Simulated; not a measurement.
# A failed many-body run on AlN (F-43m)

Aim: the G0W0 gap of AlN (F-43m). The first input has a fault.

Calculated with an electronic-structure code; G0W0 on PBE, plane waves, PAW; PAW set soft_1.

## 1. Set-up

The structure is cubic, space group F-43m (No. 216). Conventional cell: a = 4.368 Å, b = 4.368 Å, c = 4.368 Å, α = 90.00°, β = 90.00°, γ = 90.00°. Al has 4 N at 1.89 Å nearest. Nearest to N lie 4 Al at 1.89 Å. Farther neighbours and most contacts between anions are not listed.

Structure file:

```cif
data_structure
_symmetry_space_group_name_H-M 'P 1'
_symmetry_Int_Tables_number 1
_cell_length_a 3.0886
_cell_length_b 3.0886
_cell_length_c 3.0886
_cell_angle_alpha 60.000
_cell_angle_beta 60.000
_cell_angle_gamma 60.000
_cell_volume 20.83
loop_
_atom_site_label
_atom_site_type_symbol
_atom_site_fract_x
_atom_site_fract_y
_atom_site_fract_z
_atom_site_occupancy
Al1 Al 0.00000 0.00000 0.00000 1
N2 N 0.75000 0.75000 0.75000 1
```

The cell and positions are those that the Materials Project relaxed with its own functionals (PBE, PBE+U or r2SCAN), kept fixed. This is not the form that AlN usually takes at ambient conditions.

## 2. First try

input.yaml

```yaml
crystal:
  lattice:
    - [0.0, 2.1839935596, 2.1839935596]
    - [2.1839935596, 0.0, 2.1839935596]
    - [2.1839935596, 2.1839935596, 0.0]
  atoms:
    - { symbol: Al, position: [0.0, 0.0, 0.0] }
    - { symbol: "N", position: [0.75, 0.75, 0.75] }
kpoints:
  mp_grid: { grid: [6, 6, 6] }
hamiltonian:
  xc: pbe
  pseudopotentials: { kind: paw, paw: { folder: soft_1 } }
scf:
  occupations: { method: fixed }
gw:
  n_empty_bands: 4
  ecut_chi: 40
  qp_bands: [v2, c2]
  qp_kpoints: band_edges
  screening: { model: contour_deformation }
```

Command:

```console
$ dft run input.yaml --threads 3 --pin off --max-ram 92160MiB --backend cuda --events-out ev --progress --plain --runs-dir out --devices 1 --max-vram 13GiB
```

Numbers of over 12 decimals in the logs are rounded to 6 here.

Log:

```text
GPUs: using 1 of 1 available (devices: 1).
Engine: dft, x86_64-unknown-linux-gnu
Pseudopotentials: kind: paw
Pseudopotential: Al, paw, valence charge 3, recommended cutoff 420 eV (normal), soft_1/Al.paw
Pseudopotential: N, paw, valence charge 5, recommended cutoff 420 eV (normal), soft_1/N.paw
Functional definition: PBE
  parameter kappa = 0.804
  parameter beta = 0.066725
  exchange = pbe_x(kappa = kappa, mu = beta*pi^2/3)
  correlation = pbe_c(beta = beta)
device memory: the entry about to start is reckoned to put 0.4 GiB on a device that reports 58.6 GiB free (of which the cap on the GPU budget leaves the run 13.0 GiB)
GPU FFT provider: cuFFT
GPU libraries: cuBLAS 13.8.2, cuFFT 12.4.0, cuSOLVER 12.3.4
Crystal: 2 atoms, lattice volume = 20.835 Å³
Basis set: ecut = 420 eV, 411 PW (Γ)
Bands: 8, of which v1, the nominal top of the filled ones, is band 4 counted from 1 (3 counted from 0)
Symmetry: 24 space group operations
Space group: F-43m (ITA 216), of the structure as read, at distance tolerance 2.8e-5 Å
k-points: 16 of 216 (time reversal used)
Non-local potential: Al, projectors of the file, l = 0: 2, l = 1: 2, l = 2: 1
Non-local potential: N, projectors of the file, l = 0: 2, l = 1: 2, l = 2: 1
PAW form: soft (Blöchl's): semilocal exchange-correlation on the pseudo side does not see the compensation charge
PAW one-centre angular grid: Al, 110 points (default); XC on 64 Gauss nodes
PAW one-centre angular grid: N, 110 points (default); XC on 64 Gauss nodes
Initial density: superposition of atomic densities (chi_scale 0.1, normalization cell, long waves kept (reshape's long-wave potential 0.00 eV rms))
Initial wavefunctions: pseudopotential atomic-orbital guess
GPU buffer pool allocated for 13824 grid points (all kernels)
GPU transforms: local potential and band sums: pruned to the plane-wave sphere, on 24×24×24
Functional: x = pbe(κ = 0.804, μ = 0.219515), c = pbe(β = 0.066725)
SCF iter   1: F=—  HF=-925.658789 eV  |F-HF|=—  |Δ(HF+E_count)|=         —  Δρ=1.39e-1  dr2=4.93e0  ethr=3.10e-3  ⟨swp⟩=4.2  Hψ=839  notcnv=0  defer=4
preconditioner: auto → none  [insulator: Δε(μ)=5.460 eV  Ē_g=16.570 eV  n_scr=0 (ndim 8)  ℏωp=23.0 eV  f_vac=0.000  ε∞_Penn≈2.9]
SCF iter   2: F=—  HF=-924.424811 eV  |F-HF|=—  |Δ(HF+E_count)|=    1.23e0  Δρ=7.73e-2  dr2=7.44e-1  ethr=3.10e-3  ⟨swp⟩=2.7  Hψ=400  notcnv=0  defer=20
SCF iter   3: F=—  HF=-924.214508 eV  |F-HF|=—  |Δ(HF+E_count)|=   2.10e-1  Δρ=2.34e-2  dr2=5.69e-2  ethr=3.10e-3  ⟨swp⟩=2.6  Hψ=345  notcnv=0  defer=28
SCF iter   4: F=—  HF=-924.207733 eV  |F-HF|=—  |Δ(HF+E_count)|=   6.78e-3  Δρ=1.45e-3  dr2=2.17e-4  ethr=7.12e-4  ⟨swp⟩=2.0  Hψ=162  notcnv=0  defer=30
SCF iter   5: F=—  HF=-924.207665 eV  |F-HF|=—  |Δ(HF+E_count)|=   6.75e-5  Δρ=4.29e-4  dr2=1.02e-5  ethr=2.72e-6  ⟨swp⟩=2.7  Hψ=210  notcnv=0  defer=30
SCF iter   6: F=—  HF=-924.207667 eV  |F-HF|=—  |Δ(HF+E_count)|=   1.61e-6  Δρ=3.58e-5  dr2=1.60e-7  ethr=1.27e-7  ⟨swp⟩=2.1  Hψ=189  notcnv=0
SCF iter   7: F=-924.207667 eV  HF=-924.207667 eV  |F-HF|=3.73e-9  |Δ(HF+E_count)|=   5.43e-8  Δρ=4.88e-6  dr2=3.02e-9  ethr=1.25e-9  ⟨swp⟩=3.9  Hψ=575  notcnv=0
SCF 1 converged in 7 iterations: F = -924.207667 eV  dr2 = 3.02e-9
[...]
device memory: the entry about to start is reckoned to put 0.4 GiB on a device that reports 57.2 GiB free (of which the cap on the GPU budget leaves the run 13.0 GiB)
NSCF: frozen V_eff on 16 k-points, pencils in batches of 32, up to order 32
[...]
device memory: the entry about to start is reckoned to put 0.3 GiB on a device that reports 57.0 GiB free (of which the cap on the GPU budget leaves the run 13.0 GiB)
NSCF: frozen V_eff on 16 k-points, pencils in batches of 32, up to order 52
G₀W₀ screening: q 1/16
[... further progress lines ...]
device memory: the entry about to start is reckoned to put 0.3 GiB on a device that reports 56.4 GiB free (of which the cap on the GPU budget leaves the run 13.0 GiB)
NSCF: frozen V_eff on 1 k-points
device memory: the entry about to start is reckoned to put 0.3 GiB on a device that reports 56.1 GiB free (of which the cap on the GPU budget leaves the run 13.0 GiB)
NSCF: frozen V_eff on 1 k-points
SCF converged after 7 iterations
Free energy (F): -924.207667 eV
Harris-Foulkes:  -924.207667 eV  (|F-HF|=3.73e-9)
Internal energy: -924.207667 eV  (E = F + TS)
E sigma→0 (E₀):  -924.207667 eV
Fermi energy:    6.965493 eV
--- Per-component energies (eV) ---
  E_band       = 15.356268
  E_kinetic    = 156.741246
  E_local      = -209.142472  (includes V_loc(G=0)·N_el)
  E_nonlocal   = 44.656391
  E_hartree    = 77.121741
  E_xc         = -99.069739
  E_vxc        = -107.006535  (∫ρ·V_xc dr)
  E_paw        = -597.912116  (= ΣΔE_a)
  E_vpaw       = -24.136877  (= ΣTr[D̂ρ^β])
  E_aug_tail   = 0.000837  (compensation charges beyond the density's cutoff)
  E_ewald      = -296.603555
  E_smearing   = -0.000000  (= −TS)
  E_closure    = 0.000000  (closes the sum)
  Σ components = -924.207667   (vs F -924.207667, Δ=0.00e0)
--- Band table (eV; the first three rows and the last of 16) ---
  k-point 0: bands = ["-7.9981", "6.9655", "6.9655", "6.9655", "11.1514", "19.5431", "19.5431", "19.5431"]
  k-point 1: bands = ["-7.6016", "5.1152", "6.8345", "6.8345", "12.5774", "18.6294", "19.7025", "19.7025"]
  k-point 2: bands = ["-6.6187", "2.4255", "6.5971", "6.5971", "13.9750", "17.3721", "18.6938", "18.6938"]
  k-point 15: bands = ["-5.2817", "2.6615", "4.1949", "4.4753", "12.2125", "17.2783", "19.9470", "19.9915"]
--- G₀W₀: contour deformation, 5 samples at zero and on the imaginary axis and 3 off it, 216 q-points, 4 empty bands' worth ---
  eigenvalues of the whole cell's RPA ε∞ on this k-mesh (on a slab, of 1 + 4πα/V) = 4.3992, 4.3992, 4.3992; static W/v taken at q = 0 is 0.227314
  bands read: the sum over 8 bands ends inside a degenerate multiplet in 3 slots, whose members it reads at an even weight; the widest, k=4: bands 8 to 9 (counted from 1) at 1/2 each
  gw.qp_kpoints: band_edges: 9 of 16 stored k-points solved, in 1 pass; an edge of the gap read off the rows below is read off those points alone
    valence top: of the k-points left out ik 4 came nearest to being solved in a further pass, in band 3 (counted from 1, as in the quasiparticle table): it holds the edge there only if its correction is more favourable than any solved in that band by at least 0.515 eV; those differ by 0.438 eV
    conduction bottom: of the k-points left out ik 15 came nearest to being solved in a further pass, in band 5 (counted from 1, as in the quasiparticle table): it holds the edge there only if its correction is more favourable than any solved in that band by at least 1.924 eV; those differ by 0.644 eV
  `?` marks the rows in doubt; gw_qp.tsv's column doubts and the gw_qp event give each row's grounds
    ik  band        ε_KS         Σx   Σc(E_QP)       V_xc       Z   E_QP_lin       E_QP  E_QP is
     0     3      6.9655   -21.7299     4.1234   -17.6767  0.7912     7.0356     7.0357  root
     0     4      6.9655   -21.7299     4.1234   -17.6767  0.7912     7.0356     7.0357  root
     0     5     11.1514    -9.8106    -3.0240   -14.4660  0.8309    12.8059    12.7828  root
     0     6     19.5431    -6.5416    -3.1886   -12.7903  0.8495    22.7395    22.6032  root ?
     1     3      6.8345   -21.7241     4.1476   -17.6174  0.7902     6.8754     6.8754  root
     1     4      6.8345   -21.7241     4.1476   -17.6174  0.7902     6.8754     6.8754  root
     1     5     12.5774   -10.1092    -3.0550   -15.0503  0.8224    14.4994    14.4635  root
     1     6     18.6294    -6.9105    -3.4187   -13.1362  0.8252    21.5102    21.4364  root
     2     3      6.5971   -21.7382     4.1983   -17.5330  0.7883     6.5902     6.5902  root
     2     4      6.5971   -21.7382     4.1983   -17.5330  0.7883     6.5902     6.5902  root
     2     5     13.9750    -8.6910    -3.3296   -14.0827  0.8261    16.0871    16.0371  root
     2     6     17.3721    -7.4617    -4.0114   -13.8471  0.7856    19.8421    19.7461  root
     3     3      6.4887   -21.7525     4.2220   -17.5043  0.7874     6.4625     6.4625  root
     3     4      6.4887   -21.7525     4.2220   -17.5043  0.7874     6.4625     6.4625  root
     3     5     14.3475    -7.9143    -3.2507   -13.2673  0.8395    16.4971    16.4498  root
     3     6     16.8287    -7.5444    -4.3422   -14.0699  0.7679    19.1428    19.0120  root ?
[...]
10     6     16.6026    -6.6859    -3.0653   -12.2505  0.8452    19.1743    19.1017  root
    12     3      5.1996   -21.2109     4.3963   -16.5476  0.7766     4.9316     4.9325  root
    12     4      5.1996   -21.2109     4.3963   -16.5476  0.7766     4.9316     4.9325  root
    12     5     10.2882    -5.8665    -2.8282   -10.1533  0.8424    11.7635    11.7468  root
    12     6     15.5843    -6.0620    -2.8638   -11.3011  0.8597    18.0143    17.9596  root
```

The job ended after 9.9 s (1 × NVIDIA H100 80GB HBM3 (shared by 6 runs) with 3 threads of AMD EPYC 7R13 (Zen 3), shared host; peak memory 0.94 GiB; 5.4 s of CPU time).

**What went wrong?**

The run ended normally, though the input holds a fault or crude settings.

The fault: four empty bands in G0W0. The sums over empty states are cut off almost at the gap, so screening and correlation are far from complete.

It printed a gap of 4.71 eV, which is an artefact of the settings.

## 3. A better input

G0W0 replaces the xc potential by the self-energy, built once from these orbitals. Only a window of levels is corrected, while the sums run over the empty bands that the input names. This step takes PAW set soft_1 files.

Edit input.yaml of step 2 so:

```diff
@@ -16,4 +16,4 @@
 gw:
-  n_empty_bands: 4
-  ecut_chi: 40
+  n_empty_bands: 62
+  ecut_chi: 120
   qp_bands: [v2, c2]
```

Log:

```text
GPUs: using 1 of 1 available (devices: 1).
[...]
GPU FFT provider: cuFFT
GPU libraries: cuBLAS 13.8.2, cuFFT 12.4.0, cuSOLVER 12.3.4
Crystal: 2 atoms, lattice volume = 20.835 Å³
Basis set: ecut = 420 eV, 411 PW (Γ)
Bands: 8, of which v1, the nominal top of the filled ones, is band 4 counted from 1 (3 counted from 0)
[... 1 set-up line as in the run before ...]
[...]
k-points: 16 of 216 (time reversal used)
[...]
GPU buffer pool allocated for 13824 grid points (all kernels)
[...]
SCF iter   1: F=—  HF=-925.658789 eV  |F-HF|=—  |Δ(HF+E_count)|=         —  Δρ=1.39e-1  dr2=4.93e0  ethr=3.10e-3  ⟨swp⟩=4.2  Hψ=839  notcnv=0  defer=4
[...]
SCF iter   7: F=-924.207667 eV  HF=-924.207667 eV  |F-HF|=3.73e-9  |Δ(HF+E_count)|=   5.43e-8  Δρ=4.88e-6  dr2=3.02e-9  ethr=1.25e-9  ⟨swp⟩=3.9  Hψ=575  notcnv=0
SCF 1 converged in 7 iterations: F = -924.207667 eV  dr2 = 3.02e-9
[...]
0     3      6.9655   -21.7299     3.2496   -17.6767  0.7796     6.1555     6.1619  root
     0     4      6.9655   -21.7299     3.2496   -17.6767  0.7796     6.1555     6.1619  root
     0     5     11.1514    -9.8106    -3.8722   -14.4660  0.8142    11.9389    11.9346  root
     0     6     19.5431    -6.5416    -5.2268   -12.7903  0.8051    20.5746    20.5650  root
     1     3      6.8345   -21.7241     3.2848   -17.6174  0.7789     6.0059     6.0126  root
     1     4      6.8345   -21.7241     3.2848   -17.6174  0.7789     6.0059     6.0126  root
     1     5     12.5774   -10.1092    -4.0555   -15.0503  0.8053    13.4694    13.4630  root
     1     6     18.6294    -6.9105    -5.2215   -13.1362  0.7964    19.6450    19.6336  root
[...]
12     3      5.1996   -21.2109     3.6389   -16.5476  0.7700     4.1617     4.1752  root
    12     4      5.1996   -21.2109     3.6389   -16.5476  0.7700     4.1617     4.1752  root
    12     5     10.2882    -5.8665    -3.8334   -10.1533  0.8306    10.7430    10.7416  root
    12     6     15.5843    -6.0620    -4.4641   -11.3011  0.8318    16.3643    16.3593  root
[key lines of the parts left out:]
SCF converged after 7 iterations
Free energy (F): -924.207667 eV
Fermi energy:    6.965493 eV
```

Run time: 13 s. Hardware: 1 × NVIDIA H100 80GB HBM3 (shared by 6 runs) with 3 threads; peak memory 0.97 GiB.

This step gave:

* bands summed: 66
* RPA ε∞ on this mesh (eigenvalues): 4.407, 4.407, 4.407
* plane waves in the screening matrix: 59
* q-points in the mesh: 216
* G0W0 gap on the mesh: 4.580 eV
* k of the valence top: 0, 0, 0
* k of the conduction bottom: 0, -0.5, -0.5
* starting gap on the mesh: 3.323 eV
* Z at the valence top: 0.7796
* Z at the conduction bottom: 0.8306
* least direct G0W0 gap on the computed points: 5.773 eV

The gap on the mesh goes from 3.32 eV to 4.58 eV, a correction of +1.26 eV. Between the two edge states, bare exchange in place of the xc potential would open the gap by 8.34 eV, and correlation takes back 7.08 eV.

## 4. Summary of results

| Quantity | Value |
| --- | --- |
| first try | converged after 9.9 s |
| better run | G0W0 gap on the mesh 4.58 eV (6×6×6 mesh, 62 empty bands, screening to 120 eV, PAW set soft_1 files) |

In words: The second run differs in: empty bands and screening cutoff (eV). Bands and cutoff are finite, so the gap is not at the basis limit. The miss can reach some tenths of an eV and take either sign; the mesh is an error of its own.

[Paths, hosts, dates, memory and timing lines, banners, echoed tables and standing remarks are left out of the program output.]

[Logs are printed without paths, hosts, clocks, repeated set-up lines and the standing remarks that a program may print on its own settings, such as how far it seeks lower states.]

[Runs of the session that timed out or met a known fault of the program may be left out.]

[Cells called generated may have been cut or substituted from an entry of the Crystallography Open Database or the Materials Project.]

[Hosts, paths, dates, database ids (printed as entryN), source tags and the programs' standing remarks are cut or masked in the printed files.]
